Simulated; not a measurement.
# Bi2Se2S (model structure): what the settings do to the optical spectrum

Aim: to see which settings the spectrum of Bi2Se2S (model structure) depends on, and what each costs. The cell was made here by substitution or stacking, whether or not such a phase is known.

Program: an electronic-structure code. Level of theory: DFT, PBE, plane-wave PAW, default files, scalar-relativistic, independent-particle optical response without local fields. Results are calculated unless marked as measured.

## (1) Set-up

The cell holds 5 atoms: 2 Bi, 2 Se and 1 S. Its edges and angles: a = 4.110 Å, b = 4.110 Å, c = 37.740 Å, α = 90.0°, β = 90.0°, γ = 60.0°. All Te replaced by Se in a single layer of Bi2Te2S. Vacuum lies along c. The height across the vacuum is the one that the program set for its solve, not the one typed.

## (2) Relaxation

Spectra hang on bond lengths, so the cell is first brought to its minimum.

This step: DFT, PBE, plane-wave PAW, default files, scalar-relativistic, relaxation.

input.yaml

```yaml
crystal:
  lattice:
    - [4.11021548, 0.0, 0.0]
    - [2.05510774, 3.55955102, 0.0]
    - [0.0, 0.0, 23.32046543]
  atoms:
    - { symbol: Bi, position: [0.66666667, 0.66666667, 0.57708909] }
    - { symbol: Bi, position: [0.33333333, 0.33333333, 0.40385224] }
    - { symbol: Se, position: [0.0, 0.0, 0.48810019] }
    - { symbol: Se, position: [0.33333333, 0.33333333, 0.64944215] }
    - { symbol: S, position: [0.66666667, 0.66666667, 0.35055785] }
  periodic: [true, true, false]
kpoints:
  mp_grid: { grid: [8, 8, 1] }
scf:
  occupations: { method: fermi_dirac, width: 0.05 }
hamiltonian:
  xc: pbe
  pseudopotentials: { kind: paw }
output:
  forces: true
  stress: true
relax:
  f_tol: 0.02
  max_steps: 50
  cell: {}
```

Launch:

```sh
$ dft run input.yaml --threads 4 --pin off --max-ram 8192MiB --backend cpu --events-out ev --progress --plain --runs-dir out
```

Numbers of over 12 decimals in the logs are rounded to 6 here.

Output:

```text
[...]
cell:  # Å, volume = 561.3629 Å³
    - [4.144329, 1.2624455418038015e-18, 0]
    - [2.072164, 3.589094, 0]
    - [0, 0, 37.740242]
  atoms:
    - { symbol: Bi, position: [0.666667, 0.666667, 0.356307] }
    - { symbol: Bi, position: [0.333333, 0.333333, 0.251754] }
    - { symbol: Se, position: [2.5263720345910396e-18, 0, 0.304085] }
    - { symbol: Se, position: [0.333333, 0.333333, 0.398299] }
    - { symbol: S, position: [0.666667, 0.666667, 0.215226] }
[key lines of the parts left out:]
SCF converged after 9 iterations
Free energy (F): -36635.154336 eV
Fermi energy:    -5.653429 eV
P = ½ c Tr σ = 0.0373 N/m
```

Run time: 28 s. Hardware: 4 threads of Intel Xeon Platinum 8375C at 2.90GHz (Ice Lake), shared host; peak memory 1 GiB.

With the open boundary the program solves in a cell lengthened to 37.7 Å along the normal; volumes below are of that cell.

Step by step:

```tsv
step	energy less that of the first step (eV)	largest force component (eV/Å)	volume (Å³)
1	0.0000	0.9064	552.16
2	0.0520	1.2006	560.94
3	-0.1169	0.0750	559.76
4	-0.1178	0.0140	561.36
5*	-0.1181	0.0140	561.36
```

Relaxation steps marked * repeat the geometry before them on a plane-wave basis chosen anew for their cell, so energy and pressure can jump there. Relaxation step 2 was tried and not accepted.

Forces are held to the 6 operations that the run works with; a distortion that breaks them can't arise in this run.

```tsv
cell as run	before	after	change
a (Å)	4.110	4.144	+0.8 %
b (Å)	4.110	4.144	+0.8 %
```

The atoms that moved most (Å, along periodic axes as changes of fractional coordinates times the final cell, across vacuum about the mean position):

```tsv
atom	dx	dy	dz	length
Se4	0.000	0.000	-0.113	0.113
Se3	0.000	0.000	0.094	0.094
Bi2	0.000	0.000	0.083	0.083
S5	0.000	0.000	-0.053	0.053
Bi1	0.000	0.000	-0.011	0.011
```

Final coordinates:

```xyz
5
Lattice="4.1443 0.0000 0.0000 2.0722 3.5891 0.0000 0.0000 0.0000 37.7402" Properties=species:S:1:pos:R:3
Bi    4.1443    2.3927   13.4471
Bi    2.0722    1.1964    9.5013
Se    0.0000    0.0000   11.4763
Se    2.0722    1.1964   15.0319
S     4.1443    2.3927    8.1227
```

The relaxation ends with a largest force component of 0.014 eV/Å.

## (3) Spectrum

With the density converged, the vertical transitions are summed over the zone.

This step: DFT, PBE, plane-wave PAW, default files, scalar-relativistic, independent-particle optical response without local fields.

input.yaml

```yaml
crystal:
  lattice:
    - [4.1443287752, 0.0, 0.0]
    - [2.0721643876, 3.589094001, 0.0]
    - [0.0, 0.0, 37.7402419714]
  atoms:
    - { symbol: Bi, position: [0.6666666667, 0.6666666667, 0.3563072874] }
    - { symbol: Bi, position: [0.3333333333, 0.3333333333, 0.2517539912] }
    - { symbol: Se, position: [0.0, 0.0, 0.3040853255] }
    - { symbol: Se, position: [0.3333333333, 0.3333333333, 0.3982990085] }
    - { symbol: S, position: [0.6666666667, 0.6666666667, 0.2152255121] }
  periodic: [true, true, false]
kpoints:
  mp_grid: { grid: [8, 8, 1] }
scf:
  occupations: { method: fixed }
hamiltonian:
  xc: pbe
  pseudopotentials: { kind: paw }
output:
  optics:
    e_range: [0, 20]
    de: 0.05
    sigma: 0.1
    nscf_kmesh: { grid: [12, 12, 1] }
    bands: { spectra_wanted_up_to: 20 }
```

Output:

```text
[...]
Crystal: 5 atoms, lattice volume = 561.363 Å³
Basis set: ecut = 420 eV, 10795 PW (Γ)
Bands: 41, of which v1, the nominal top of the filled ones, is band 34 counted from 1 (33 counted from 0)
[...]
k-points: 10 of 64 (time reversal used)
[...]
SCF 1 converged in 14 iterations: F = -36635.154373 eV  dr2 = 5.71e-12
[...]
SCF converged after 14 iterations
Free energy (F): -36635.154373 eV
[...]
Fermi energy:    -6.211824 eV
[...]
(head of the table of spectra)
# eps_inf(xx yy zz) = 5.362469 5.362469 4.383638
# eps_inf_bands = all
# eps_inf_summed_bands(xx yy zz) = 5.350054 5.350054 4.371250
# eps_inf_completed(xx yy zz) = 5.362469 5.362469 4.383638
# k_sum = mesh_cells
# eps2_relative_error = 0.0004
# eps_inf_relative_error = 0.0038
# f_sum_n_eff(xx yy zz) = 44.821788 44.821788 44.857686 of n_electrons = 68.000000
# f_sum_n_eff_momentum_only(xx yy zz) = 32.804380 32.804380 32.826920
# n_bands = 192
# n_bands_set_by = photon_energy
# valid_up_to_ev = 29.320066
# evaluated_top_ev = 77.750000
# all_electron_strengths = true
# band_completion = completed
# lanczos_steps = 5
# wanted_up_to_ev = 20.000000
# change_inside_cells = 0.0001 (estimated)
```

It took 2.9 min on 4 threads; peak memory 2.9 GiB.

This step gave:

| Item | Value |
| --- | --- |
| static polarisability along x | 13.10 Å |
| onset (0.5 % absorbance, or the direct gap if higher) | 1.431 eV |
| strongest absorbance peak | 2.496 eV |
| peak absorbance | 37.09 % |
| least direct gap on the mesh | 1.412 eV |
| bands summed | 192 |
| spectra valid up to | 29.32 eV |
| program's estimate of the k-sum error in Im epsilon | 0.04 % |
| electrons in the f-sum | 44.82 |

The absorbance of the free sheet, E ∥ x or y by photon energy; read off at these points:

```tsv
photon energy (eV)	absorbance of the free sheet, E ∥ x or y (%)
1.00	0
1.50	1.76
2.00	13.9
2.50	37.1
3.00	27.9
3.50	21.8
4.00	21.3
4.50	9.26
5.00	6.44
5.50	6.24
6.00	10.2
6.10	11.1
6.50	9.23
7.00	9.81
7.50	16.4
7.60	18.1
8.00	13.3
8.50	11.2
9.00	10.2
9.50	9.08
10.00	7.85
10.50	8.08
11.00	8.36
11.50	8.76
12.00	7.07
12.50	6.79
13.00	5.40
13.50	4.38
14.00	4.95
14.50	5.30
15.00	4.43
15.50	3.56
16.00	4.25
16.50	4.65
17.00	2.86
17.50	2.51
18.00	2.40
18.50	2.45
19.00	1.91
19.50	1.67
20.00	1.58
```

The most distinct maxima of the absorbance of the free sheet, E ∥ x or y lie at 2.50 and 7.60 eV, the highest at 2.5 eV. 

## (4) Biaxial strain, x -4.0 %, y -4.0 %

How does the response follow a deformation of the cell?

Changes to input.yaml since step 3:

```diff
@@ -2,4 +2,4 @@
   lattice:
-    - [4.1443287752, 0.0, 0.0]
-    - [2.0721643876, 3.589094001, 0.0]
+    - [3.9785556242, 0.0, 0.0]
+    - [1.9892778121, 3.4455302409, 0.0]
     - [0.0, 0.0, 37.7402419714]
```

Output:

```text
[...]
Crystal: 5 atoms, lattice volume = 517.352 Å³
Basis set: ecut = 420 eV, 10267 PW (Γ)
Bands: 41, of which v1, the nominal top of the filled ones, is band 34 counted from 1 (33 counted from 0)
[...]
k-points: 10 of 64 (time reversal used)
[...]
SCF 1 converged in 15 iterations: F = -36634.934030 eV  dr2 = 1.42e-12
[...]
SCF converged after 15 iterations
Free energy (F): -36634.934030 eV
[...]
Fermi energy:    -5.990827 eV
[...]
(head of the table of spectra)
# eps_inf(xx yy zz) = 5.307654 5.307654 4.503032
# eps_inf_bands = all
# eps_inf_summed_bands(xx yy zz) = 5.294378 5.294378 4.489932
# eps_inf_completed(xx yy zz) = 5.307654 5.307654 4.503032
# k_sum = mesh_cells
# eps2_relative_error = 0.0005
# eps_inf_relative_error = 0.0038
# f_sum_n_eff(xx yy zz) = 44.977725 44.977725 45.153036 of n_electrons = 68.000000
# f_sum_n_eff_momentum_only(xx yy zz) = 32.826610 32.826610 32.872349
# n_bands = 184
# n_bands_set_by = photon_energy
# valid_up_to_ev = 29.330429
# evaluated_top_ev = 77.900000
# all_electron_strengths = true
# band_completion = completed
# lanczos_steps = 5
# wanted_up_to_ev = 20.000000
# change_inside_cells = 0.0001 (estimated)
```

It took 2.5 min on 4 threads; peak memory 2.7 GiB.

Numbers from this step:

```
static polarisability along x                         : 12.94 Å
onset (0.5 % absorbance, or the direct gap if higher) : 1.553 eV
strongest absorbance peak                             : 2.605 eV
peak absorbance                                       : 38.70 %
least direct gap on the mesh                          : 1.553 eV
bands summed                                          : 184
spectra valid up to                                   : 29.33 eV
program's estimate of the k-sum error in Im epsilon   : 0.05 %
electrons in the f-sum                                : 44.98
```

The atoms keep their fractional positions in the strained cell; they aren't relaxed.

The absorbance of the free sheet has structure finer than the step of the table below, so its rows give means over 0.5 eV, whole bins alone (the curve runs from 0 to 20 eV). Peaks (eV: height): base run 2.50: 37.1, 7.60: 18.1; biaxial strain, x -4.0 %, y -4.0 % 2.60: 38.7, 4.30: 22.7, 7.60: 17.8.

The runs together. The absorbance of the free sheet by photon energy; means over each step:

```tsv
photon energy (eV)	base run (%)	biaxial strain, x -4.0 %, y -4.0 % (%)
1.0	6.5e-5	0
1.5	2.51	0.947
2.0	14.2	10.9
2.5	32.8	31.5
3.0	28.3	31.3
3.5	21.0	20.6
4.0	18.7	19.1
4.5	9.58	16.8
5.0	6.43	8.80
5.5	6.67	9.01
6.0	10.0	13.2
6.5	9.00	12.1
7.0	9.38	12.5
7.5	14.6	14.9
8.0	14.1	15.1
8.5	11.7	11.9
9.0	10.5	11.6
9.5	9.21	9.87
10.0	8.25	8.44
10.5	8.14	8.71
11.0	8.08	8.25
11.5	8.70	8.13
12.0	7.32	8.17
12.5	6.63	7.20
13.0	5.35	5.78
13.5	4.54	4.88
14.0	4.87	4.30
14.5	5.10	4.65
15.0	4.34	4.69
15.5	3.71	3.96
16.0	4.34	3.45
16.5	4.32	3.80
17.0	3.08	3.67
17.5	2.50	3.35
18.0	2.42	2.28
18.5	2.41	2.09
19.0	1.94	2.06
19.5	1.72	2.21
```

The static polarisability goes from 13.1 to 12.9 Å, the least direct gap goes from 1.41 to 1.55 eV, the onset goes from 1.43 to 1.55 eV and the strongest peak goes from 2.50 to 2.60 eV, at about the same cost.

## (5) Spin-orbit coupling

Does spin-orbit coupling matter here? It needs spinor wave functions, so it costs several times more.

This step: DFT, PBE, plane-wave PAW, default files, with spin-orbit coupling, independent-particle optical response without local fields.

Changes to input.yaml since step 4:

```diff
@@ -2,4 +2,4 @@
   lattice:
-    - [3.9785556242, 0.0, 0.0]
-    - [1.9892778121, 3.4455302409, 0.0]
+    - [4.1443287752, 0.0, 0.0]
+    - [2.0721643876, 3.589094001, 0.0]
     - [0.0, 0.0, 37.7402419714]
@@ -18,3 +18,6 @@
   xc: pbe
-  pseudopotentials: { kind: paw }
+  pseudopotentials: { kind: paw_fr }
+magnetization:
+  noncollinear: true
+  spin_orbit: true
 output:
```

Output:

```text
[...]
Crystal: 5 atoms, lattice volume = 561.363 Å³
Basis set: ecut = 420 eV, 10795 PW (Γ)
Bands: 82, of which v1, the nominal top of the filled ones, is band 68 counted from 1 (67 counted from 0)
[...]
k-points: 10 of 64 (time reversal used)
[...]
SCF 1 converged in 18 iterations: F = -36718.695307 eV  dr2 = 9.90e-13
[...]
SCF converged after 18 iterations
Magnetization: |M| = 0.0000 μB,  M = (+0.0000, +0.0000, +0.0000) μB
[...]
Free energy (F): -36718.695307 eV
[...]
Fermi energy:    -6.135822 eV
[...]
(head of the table of spectra)
# eps_inf(xx yy zz) = 6.680931 6.680931 4.896377
# eps_inf_bands = all
# eps_inf_summed_bands(xx yy zz) = 6.668185 6.668185 4.883674
# eps_inf_completed(xx yy zz) = 6.680931 6.680931 4.896377
# k_sum = mesh_cells
# eps2_relative_error = 0.0012
# eps_inf_relative_error = 0.0039
# f_sum_n_eff(xx yy zz) = 44.483129 44.483129 44.543489 of n_electrons = 68.000000
# f_sum_n_eff_momentum_only(xx yy zz) = 32.734555 32.734555 32.762140
# n_bands = 384
# n_bands_set_by = photon_energy
# valid_up_to_ev = 29.255837
# evaluated_top_ev = 78.350000
# all_electron_strengths = true
# band_completion = completed
# lanczos_steps = 4
# wanted_up_to_ev = 20.000000
# change_inside_cells = 0.0001 (estimated)
```

It took 25 min on 4 threads; peak memory 7.4 GiB; 83 min of CPU time.

This step gave:

- static polarisability along x: 17.06 Å
- onset (0.5 % absorbance, or the direct gap if higher): 0.8440 eV
- strongest absorbance peak: 2.127 eV
- peak absorbance: 25.01 %
- least direct gap on the mesh: 0.8440 eV
- bands summed: 384
- spectra valid up to: 29.26 eV
- program's estimate of the k-sum error in Im epsilon: 0.12 %
- electrons in the f-sum: 44.48

The runs together. Table of absorbance of the free sheet by photon energy; read off at these points:

```tsv
photon energy (eV)	base run (%)	spin-orbit coupling (%)
0.50	0	0
1.00	0	5.13
1.50	1.76	12.6
2.00	13.9	23.7
2.15	20.1	24.9
2.50	37.1	22.3
3.00	27.9	21.3
3.50	21.8	19.1
4.00	21.3	20.2
4.50	9.26	13.7
5.00	6.44	7.18
5.50	6.24	6.44
6.00	10.2	7.52
6.10	11.1	9.21
6.50	9.23	9.54
7.00	9.81	11.0
7.50	16.4	14.0
7.60	18.1	13.4
7.90	14.8	15.1
8.00	13.3	14.3
8.50	11.2	11.6
9.00	10.2	10.5
9.50	9.08	9.85
10.00	7.85	8.64
10.50	8.08	8.38
11.00	8.36	8.59
11.50	8.76	8.80
12.00	7.07	7.43
12.50	6.79	6.52
13.00	5.40	5.75
13.50	4.38	5.32
14.00	4.95	5.71
14.50	5.30	5.27
15.00	4.43	4.79
15.50	3.56	3.68
16.00	4.25	4.13
16.50	4.65	4.24
17.00	2.86	3.87
17.50	2.51	2.92
18.00	2.40	2.46
18.50	2.45	2.53
19.00	1.91	2.13
19.50	1.67	1.76
20.00	1.58	1.68
```

The static polarisability goes from 13.1 to 17.1 Å, the least direct gap goes from 1.41 to 0.844 eV, the onset goes from 1.43 to 0.844 eV and the strongest peak goes from 2.50 to 2.13 eV, at 8.5 times the base run's time.

## (6) One more variant

In this try the input is made faulty on purpose, to show what that does.

This step: DFT, PBE, plane-wave PAW, default files, scalar-relativistic, independent-particle optical response without local fields.

Changes to input.yaml since step 5:

```diff
@@ -16,8 +16,6 @@
   occupations: { method: fixed }
+  max_iter: 60
 hamiltonian:
   xc: pbe
-  pseudopotentials: { kind: paw_fr }
-magnetization:
-  noncollinear: true
-  spin_orbit: true
+  pseudopotentials: { kind: paw }
 output:
@@ -29 +27,2 @@
     bands: { spectra_wanted_up_to: 20 }
+    scheme: voigt
```

Output:

```text
Error: YAML parse error: error: line 28 column 5: unknown variant `voigt`, expected one of fermi_dirac, gaussian, methfessel_paxton
  --> <input>:28:5
   |
26 |     nscf_kmesh: { grid: [12, 12, 1] }
27 |     bands: { spectra_wanted_up_to: 20 }
28 |     scheme: voigt
   |     ^ unknown variant `voigt`, expected one of fermi_dirac, gaussian, methfessel_paxton
```

Wall time 0.02 s (4 threads); peak memory 0.028 GiB.

The run ended with an error.

The program's message: “Error: YAML parse error: error: line 28 column 5: unknown variant `voigt`, expected one of fermi_dirac, gaussian, methfessel_paxton”

The change that led to it: output.optics.scheme = "voigt".

The cure is to go back to the base run's input.

## (7) Scissors of 1 eV

A scissors shift moves all empty bands up rigidly, as a cheap stand-in for the quasiparticle correction.

Changes to input.yaml since step 6:

```diff
@@ -16,3 +16,2 @@
   occupations: { method: fixed }
-  max_iter: 60
 hamiltonian:
@@ -25,4 +24,4 @@
     sigma: 0.1
+    scissors: 1.0
     nscf_kmesh: { grid: [12, 12, 1] }
     bands: { spectra_wanted_up_to: 20 }
-    scheme: voigt
```

Output:

```text
[...]
Crystal: 5 atoms, lattice volume = 561.363 Å³
Basis set: ecut = 420 eV, 10795 PW (Γ)
Bands: 41, of which v1, the nominal top of the filled ones, is band 34 counted from 1 (33 counted from 0)
[...]
k-points: 10 of 64 (time reversal used)
[...]
SCF 1 converged in 14 iterations: F = -36635.154373 eV  dr2 = 5.71e-12
[...]
SCF converged after 14 iterations
Free energy (F): -36635.154373 eV
[...]
Fermi energy:    -6.211824 eV
[...]
(head of the table of spectra)
# eps_inf(xx yy zz) = 4.241383 4.241383 3.603042
# eps_inf_bands = all
# eps_inf_summed_bands(xx yy zz) = 4.227729 4.227729 3.589455
# eps_inf_completed(xx yy zz) = 4.241383 4.241383 3.603042
# k_sum = mesh_cells
# eps2_relative_error = 0.0004
# eps_inf_relative_error = 0.0038
# f_sum_n_eff(xx yy zz) = 43.346857 43.346857 43.461866 of n_electrons = 68.000000
# f_sum_n_eff_momentum_only(xx yy zz) = 32.448937 32.448937 32.461223
# n_bands = 179
# n_bands_set_by = photon_energy
# valid_up_to_ev = 28.820295
# evaluated_top_ev = 77.100000
# all_electron_strengths = true
# band_completion = completed
# lanczos_steps = 5
# wanted_up_to_ev = 20.000000
# change_inside_cells = 0.0002 (estimated)
```

The job ended after 2.3 min (4 threads; peak memory 2.7 GiB; 8.8 min of CPU time).

Numbers from this step:

| Property | Result |
| --- | --- |
| static polarisability along x | 9.735 Å |
| onset (0.5 % absorbance, or the direct gap if higher) | 2.412 eV |
| strongest absorbance peak | 3.498 eV |
| peak absorbance | 42.96 % |
| least direct gap on the mesh | 2.412 eV |
| bands summed | 179 |
| spectra valid up to | 28.82 eV |
| program's estimate of the k-sum error in Im epsilon | 0.04 % |
| electrons in the f-sum | 43.35 |

The absorbance of the free sheet has structure finer than the step of the table below, so its rows give means over 1 eV, whole bins alone (the curve runs from 0 to 20 eV). Peaks (eV: height): base run 2.5: 37.1, 7.6: 18.1; scissors of 1 eV 3.5: 43.0, 8.6: 19.9.

The runs together. Table of absorbance of the free sheet by photon energy; means over each step:

```tsv
photon energy (eV)	base run (%)	scissors of 1 eV (%)
1	0.0907	0
2	16.2	0.149
3	28.1	20.7
4	17.1	33.3
5	6.77	20.3
6	9.24	7.99
7	9.80	10.6
8	14.4	11.0
9	10.6	15.9
10	8.34	11.6
11	8.16	9.09
12	7.52	8.82
13	5.51	8.08
14	4.80	5.90
15	4.40	5.12
16	4.25	4.67
17	3.17	4.50
18	2.44	3.34
19	1.98	2.57
```

The static polarisability goes from 13.1 to 9.73 Å, the least direct gap goes from 1.41 to 2.41 eV, the onset goes from 1.43 to 2.41 eV and the strongest peak goes from 2.50 to 3.50 eV, in 80 % of the base run's time.

(Part 1 of 2 ends here.)

[Logs are printed without paths, hosts, clocks, repeated set-up lines and the standing remarks that a program may print on its own settings, such as how far it seeks lower states.]

[Hosts, paths, dates, database ids (printed as entryN), source tags and the programs' standing remarks are cut or masked in the printed files.]
